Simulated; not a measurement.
# Ge_B (+1) in a 54-atom cell of BP (F-43m), part 2 of 2

Aim: the structure, spin and electronic states of Ge_B in BP (F-43m) with charge +1. The model is a cell of 54 host atoms with 1 B taken out and 1 Ge put in.

Plane-wave PAW DFT, r2SCAN; relaxation and single points of a defect supercell at fixed charge in a uniform background.

So far: Starting point; Relaxing the atoms, r2SCAN.

### Step 3. Single point

Level of this step: plane-wave PAW DFT, r2SCAN; single point of a charged defect supercell on the structure relaxed with r2SCAN; PAW set soft_1.

This run also reports how far each state near the gap is spread.

File qp1.point/input.yaml:

```yaml
crystal:
  checkpoint: "../qp1.relax.run"
  host: checkpoint
total_charge: 1
basis:
  ecutwfc: 500
  xc_grid: 2
hamiltonian:
  xc: r2scan
  pseudopotentials: { kind: paw, paw: { folder: soft_1 } }
kpoints:
  mp_grid: { grid: [2, 2, 2], shift: [0.5, 0.5, 0.5] }
scf:
  occupations: { method: fixed }
  max_iter: 60
output:
  forces: true
  eigenvalues: true
  charged_corrections:
    epsilon: 9.31
    static_epsilon: 9.42
    defect_position: [0.666667, 0.333333, 0.666667]
  eigenstates: { localisation: true }
  populations: true
  band_densities: [{ bands: [v1, v1] }, { bands: [c1, c1] }]
  write_density: true
  write_potential: true
  volumetric_format: npy
  elf: true
checkpoint:
  read: "../qp1.relax.run"
  write: "../qp1.point.run"
  compress: false
  write_wavefunctions: false
  write_every: 100000
```

Run with:

```bash
$ dft run input.yaml --threads 4 --pin off --max-ram 7536MiB --backend cpu --events-out ev --progress --plain --runs-dir out
```

Numbers of over 12 decimals in the logs are rounded to 6 here.

Output:

```text
[...]
crystal.checkpoint: the structure is that of <dir>, a `relax` run, at its step 4: its result, under r2scan at a charge of 1 e; 54 atoms read, 0 with a starting moment; crystal.structure_sha256 for this input is
[...]
Crystal: 54 atoms, lattice volume = 630.129 Å³
Basis set: ecut = 500 eV, 16049 PW (Γ), exchange–correlation on 144×144×144 points (8 copies of the dense FFT grid, shifted against one another)
Bands: 167, of which v1, the nominal top of the filled ones, is band 113 counted from 1 (112 counted from 0)
Symmetry: 1 space group operations
[...]
k-points: 4 of 8 (time reversal used)
[...]
SCF iter   1: F=—  HF=-28904.428247 eV  |F-HF|=—  |Δ(HF+E_count)|=         —  Δρ=9.76e-7  dr2=4.46e-9  dr2_τ=9.75e-11  ethr=6.25e-12  ⟨swp⟩=3.0  Hψ=1581  notcnv=0
[...]
SCF iter   2: F=-28904.428247 eV  HF=-28904.428247 eV  |F-HF|=1.35e-9  |Δ(HF+E_count)|=   2.27e-9  Δρ=6.11e-7  dr2=1.76e-9  dr2_τ=3.70e-11  ethr=1.97e-12  ⟨swp⟩=8.0  Hψ=3052  notcnv=0
SCF 1 converged in 2 iterations: F = -28904.428247 eV  dr2 = 1.76e-9
[...]
SCF converged after 2 iterations
Free energy (F): -28904.428247 eV
[...]
Internal energy: -28904.428247 eV  (E = F + TS)
E sigma→0 (E₀):  -28904.428247 eV
Fermi energy:    9.273808 eV
[...]
--- Forces (eV/Å), atoms counted from 1 ---
  atom   1  B     -0.00040513    -0.00119622    -0.00128275
  atom   2  P      0.00160144     0.00158497     0.00329979
  [... 6 atoms left out ...]
  atom   9  B     -0.00317583     0.00126217     0.00350279
  [... 12 atoms left out ...]
  atom  22  P     -0.00172789     0.00031092     0.00037246
  [... 1 atom left out ...]
  atom  24  P      0.00505452     0.00683498    -0.00599916
  [... 3 atoms left out ...]
  atom  28  P      0.01057620    -0.00698772     0.01487932
  atom  29  B      0.00212051    -0.00504928    -0.00037505
  [... 10 atoms left out ...]
  atom  40  P      0.00143209    -0.00080716    -0.00251330
  atom  41  B     -0.00489246     0.00232280    -0.00221306
  [... 3 atoms left out ...]
  atom  45  B     -0.00306042    -0.00393472     0.00303984
  [... 1 atom left out ...]
  atom  47  Ge     0.00157899     0.00803222    -0.00170454
  [... 3 atoms left out ...]
  atom  51  B      0.00247669     0.00149935    -0.00001270
  [... 3 atoms left out ...]
  max |Σ_I F_I| component: 2.84e-3 eV/Å
--- Charged-cell corrections in eV (Makov–Payne, q = +1.000 e, ε = 9.310 of the electrons, 9.420 with the ions) ---
[...]
E_corr1          = +0.260537  (monopole, q²α_M/2εL)
  F Makov-Payne    = n/a  (the rows are of the electrons' constant alone; dft place-levels tells what screens the charge)
[...]
--- Band table (eV) ---
[...]
[... further k-points left out ...]
--- Löwdin populations: 54 sites ---
  site symbol       q [e]
     0      B      3.6280
     1      P      4.2726
  [... 6 atoms left out ...]
     8      B      3.6386
  [... 12 atoms left out ...]
    21      P      4.3678
  [... 1 atom left out ...]
    23      P      4.3709
  [... 3 atoms left out ...]
    27      P      4.3709
    28      B      3.6381
  [... 10 atoms left out ...]
    39      P      4.3705
    40      B      3.6381
  [... 3 atoms left out ...]
    44      B      3.6380
  [... 1 atom left out ...]
    46     Ge     13.8098
  [... 3 atoms left out ...]
    50      B      3.6385
  [... 3 atoms left out ...]
  spilling = 0.007988 (of n_electrons = 226.000000)
--- Band densities, each state counted as filled ---
  window                                       electrons  max residual (eV)  cut levels
  bands: [v1, v1]                               2.000000             1.6e-9           1
  bands: [c1, c1]                               2.000000             2.7e-5           0
```

Wall time 28 s (4 threads of Arm Neoverse V1, shared host); peak memory 2.7 GiB; 1.8 min of CPU time.

States next to the filling edge at the first k-point, on the run's own zero (eigenstates.tsv). The participation number counts the atoms that a state is spread over, of 54; bands count from 0.

```
spin  band  energy (eV)  occupation  participation  largest share on  share
both   107        7.971        2.00           43.6               B31   0.05
both   108        8.326        2.00           49.5               P28   0.03
both   109        8.327        2.00           49.5               P40   0.03
both   110        8.491        2.00           53.3               B21   0.02
both   111        9.273        2.00           53.1               B51   0.03
both   112        9.274        2.00           53.1                B9   0.03
both   113       11.093        0.00           46.6              Ge47   0.05
both   114       11.281        0.00           52.2              Ge47   0.03
both   115       11.281        0.00           52.2              Ge47   0.03
both   116       11.587        0.00           49.7               P40   0.03
both   117       11.587        0.00           49.7               P28   0.03
```

Under r2SCAN at the first k-point of a 2×2×2 shifted mesh, the highest filled state is spread over 53 of 54 atoms, and the lowest empty one, 1.82 eV above it, is spread over 47 of 54 atoms.

Valence electrons by atom (Löwdin), nearest atoms first, with the excess over far atoms of the same element, which can also hold differences between inequivalent host sites (the log counts sites from 0):

```csv
atom,distance from the centre (Å),electrons,excess
Ge47,0.00,13.810,-
P22,2.18,4.368,0.089
P28,2.19,4.371,0.092
P40,2.19,4.370,0.091
P24,2.19,4.371,0.092
B45,3.24,3.638,0.013
B41,3.24,3.638,0.013
B29,3.24,3.638,0.013
```

Smooth density of the highest filled band in the ac plane at fractional y = 0.333, through the centre, with atoms of B and Ge within 0.45 Å of it.

Ten steps, logarithmic in the rise over the least value, from '_' (0.01 × 1e-2 Å⁻³) to '@' (1.72 × 1e-2 Å⁻³), each cell a mean:
```
##@@%%%%##++::::++%%@@@@%%%%++::--++%%@@@@%%##++::--++
++%%%%%%%%##++::--**%%%%%%%%**==::--**%%%%@@%%##==..::
::==**######**++----++****######**==--++**######**++--
--..::==++######**==..::--++##%%%%##==::--==++##%%%%**
**::__..--**%%%%%%**--__..==**%%@@%%**--__..--**%%%%%%
##==..__..++##%%%%**==..__--**%%%%%%**==::__..++##@@%%
##++==--..--**%%@@##==--....==**##**++====--::--**%%@@
##%%####++::==########**++--::==++##%%******++--==##%%
##@@@@@@%%++::==++##@@%%##**==::--==######%%%%**--==++
++%%@@@@%%##==----++%%%%%%##**--..--++**%%@@%%%%++::--
::==**##%%##**++==::==**####**++--::--++##%%%%##**==--
==::::==**##%%%%##==..--++****##**++::--==++****######
**==__..--**%%@@%%**--__..==**%%%%##==....::--++##%%%%
##==..__..++##@@@@##==..__::++##%%%%**--..____==##%%@@
##==----..::**%%@@##++==--::--**%%@@##====--..--**%%@@
########++----**%%######**++----**######****++--==##%%
%%@@@@@@%%**----++##@@@@%%%%**----++##@@%%%%##++----++
**@@@@@@@@##==::--++%%@@@@%%##==::==**%%%%%%%%##++::::
--**##%%%%##**++==::++**##%%##**++----++**######**++--
--::==++**##%%%%##==..--==**##%%%%**==::--==++##%%%%**
**::__::==##@@@@%%**--__..--**%%@@%%**--__..--**%%%%%%
**==..__::**%%@@@@##==..__..==##@@@@##++::__..++##%%%%
##==--::..--##@@@@##======::::++%%@@%%++==--..::**%%@@
####****++::==##%%########**--::**########**==::--**##
```
Columns run along a (9.6 Å), rows up along c (9.6 Å). Atoms in or near the plane, at fractional coordinates: B at (0.00, 0.00), B at (0.00, 0.33), B at (0.00, 0.67), B at (0.33, 0.00), B at (0.33, 0.33), B at (0.33, 0.67), B at (0.67, 0.00), B at (0.67, 0.33), Ge at (0.67, 0.67).

Smooth density of the lowest empty band in the ac plane at fractional y = 0.333, through the centre, with atoms of B and Ge within 0.45 Å of it.

Values in units of 1e-2 Å⁻³, 13 rows by 16 columns, each cell a mean:
```
 0.2  0.3  0.2  0.3  0.2  0.2  0.5  0.4  0.3  0.3  0.2  0.3  0.3  0.2  0.2  0.2
 0.1  0.1  0.3  0.7  0.3  0.1  0.3  0.5  0.6  0.3  0.1  0.1  0.3  0.6  0.6  0.1
 0.2  0.1  0.2  0.3  0.3  0.2  0.2  0.2  0.3  0.4  0.6  0.4  0.3  0.4  0.3  0.2
 0.7  0.4  0.1  0.2  0.4  0.5  0.5  0.2  0.2  0.9  0.5  1.4  0.7  0.2  0.2  0.3
 0.6  0.8  0.2  0.2  0.4  0.4  0.6  0.4  0.2  0.6 -0.6  0.2  1.0  0.2  0.2  0.3
 0.2  0.3  0.3  0.5  0.3  0.2  0.2  0.3  0.4  0.3  0.4  0.7  0.5  0.3  0.5  0.3
 0.1  0.2  0.2  0.4  0.4  0.1  0.1  0.3  0.3  0.3  0.2  0.2  0.2  0.4  0.7  0.3
 0.5  0.3  0.1  0.2  0.4  0.5  0.3  0.2  0.2  0.3  0.6  0.5  0.2  0.2  0.4  0.5
 0.5  0.6  0.1  0.1  0.3  0.4  0.6  0.2  0.1  0.3  0.4  0.5  0.3  0.1  0.1  0.3
 0.2  0.4  0.4  0.6  0.4  0.2  0.3  0.4  0.4  0.4  0.4  0.4  0.3  0.4  0.4  0.2
 0.1  0.1  0.3  0.7  0.5  0.1  0.1  0.2  0.4  0.4  0.1  0.1  0.2  0.4  0.5  0.2
 0.3  0.1  0.1  0.2  0.4  0.4  0.2  0.2  0.2  0.4  0.6  0.3  0.1  0.1  0.1  0.2
 0.6  0.4  0.1  0.1  0.3  0.6  0.6  0.2  0.1  0.3  0.6  0.8  0.3  0.1  0.1  0.3
```
Columns run along a (9.6 Å), rows up along c (9.6 Å). Atoms in or near the plane, at fractional coordinates: B at (0.00, 0.00), B at (0.00, 0.33), B at (0.00, 0.67), B at (0.33, 0.00), B at (0.33, 0.33), B at (0.33, 0.67), B at (0.67, 0.00), B at (0.67, 0.33), Ge at (0.67, 0.67).

ELF in the ac plane at fractional y = 0.333, through the centre, with atoms of B and Ge within 0.45 Å of it. It is the smooth field of the valence electrons, not physical close to the nuclei.

Values, 13 rows by 16 columns, each cell a mean:
```
0.31 0.76 0.82 0.70 0.84 0.43 0.59 0.85 0.66 0.81 0.60 0.41 0.85 0.75 0.77 0.76
0.55 0.45 0.69 0.58 0.69 0.66 0.39 0.54 0.64 0.69 0.66 0.40 0.54 0.69 0.57 0.74
0.49 0.09 0.20 0.66 0.86 0.65 0.18 0.10 0.47 0.71 0.63 0.28 0.08 0.33 0.78 0.84
0.41 0.37 0.23 0.47 0.52 0.43 0.38 0.19 0.34 0.36 0.25 0.33 0.27 0.22 0.51 0.48
0.16 0.74 0.74 0.73 0.71 0.19 0.56 0.72 0.64 0.58 0.30 0.21 0.55 0.65 0.71 0.57
0.62 0.59 0.79 0.55 0.75 0.66 0.55 0.80 0.63 0.72 0.62 0.38 0.55 0.77 0.61 0.78
0.54 0.17 0.33 0.69 0.80 0.59 0.19 0.31 0.62 0.76 0.64 0.28 0.18 0.41 0.70 0.76
0.59 0.21 0.12 0.47 0.71 0.62 0.30 0.11 0.35 0.70 0.67 0.38 0.14 0.18 0.55 0.72
0.12 0.63 0.57 0.65 0.54 0.09 0.51 0.64 0.57 0.63 0.17 0.33 0.68 0.56 0.70 0.36
0.48 0.73 0.84 0.62 0.83 0.62 0.58 0.86 0.67 0.76 0.75 0.48 0.83 0.76 0.67 0.84
0.49 0.30 0.53 0.64 0.71 0.59 0.29 0.42 0.62 0.69 0.69 0.38 0.35 0.59 0.66 0.73
0.54 0.11 0.13 0.59 0.84 0.66 0.21 0.09 0.37 0.78 0.79 0.39 0.08 0.23 0.71 0.84
0.25 0.52 0.39 0.54 0.42 0.18 0.51 0.52 0.53 0.57 0.21 0.36 0.50 0.40 0.58 0.30
```
Columns run along a (9.6 Å), rows up along c (9.6 Å). Atoms in or near the plane, at fractional coordinates: B at (0.00, 0.00), B at (0.00, 0.33), B at (0.00, 0.67), B at (0.33, 0.00), B at (0.33, 0.33), B at (0.33, 0.67), B at (0.67, 0.00), B at (0.67, 0.33), Ge at (0.67, 0.67).

From the caveats of place-levels on the r2SCAN run of this state at a 2×2×2 shifted mesh, each cut to its opening words:

- charge +1: it parts from the run at its places by a charge that spreads by about 2.7 Å along one vector (1.4 Å or more is wide), by its potential at epsilon 9.31, taken [...]

### Step 4. What came out

* charge: +1
* total moment: none, the run has no spin polarisation
* energy gained in the first finished relaxation of this state as set up: 4.57 eV, from the randomly displaced start
* largest displacement from the ideal sites: 0.23 Å
* neighbours of Ge47: P 2.19, P 2.19, P 2.19, P 2.19, B 3.24, B 3.24, B 3.24, B 3.24, B 3.24, B 3.24, B 3.24, B 3.25, B 3.25, B 3.25 Å
* move of Ge47 off its site: 0.00 Å
* highest filled state at the first k-point: spread over 53 of 54 atoms
* lowest empty state at the first k-point: 1.82 eV above it, spread over 47 of 54 atoms

**Reading.** At charge +1 the cell relaxes by 4.57 eV from its start (a figure that depends in part on that start) in its first finished relaxation; after the last one (r2SCAN) atoms stand up to 0.23 Å from the ideal sites; at the first k-point the highest filled state is spread over 53 of 54 atoms and the lowest empty one lies 1.82 eV above it. place-levels (r2SCAN) holds charge +1 at 0 μB, and puts (+1/0) at 1.34 eV above the valence top, with a gap of 1.41 eV. The energy fell by 4.571 eV from the randomly displaced start; against the sites as typed, P22 ends farthest off, by 0.23 Å, once the mean shift is taken out. Against a neutral run at the same places, place-levels reads the difference in charge as wide (2.68 Å where it is widest against the cell, wide from 1.36 Å); the carrier so read can be that of either run. Limits: r2SCAN makes the gap too small and tends to spread out bound carriers.

[Logs are printed without paths, hosts, clocks, repeated set-up lines and the standing remarks that a program may print on its own settings, such as how far it seeks lower states.]

[Hosts, paths, dates, database ids (printed as entryN), source tags and the programs' standing remarks are cut or masked in the printed files.]

[A defect's name tells the site on which it was built; relaxed atoms can leave that site.]

[For some hosts the program warned that the k-mesh of the response run may be too coarse for force constants and the static dielectric constant; such warnings are not shown here.]
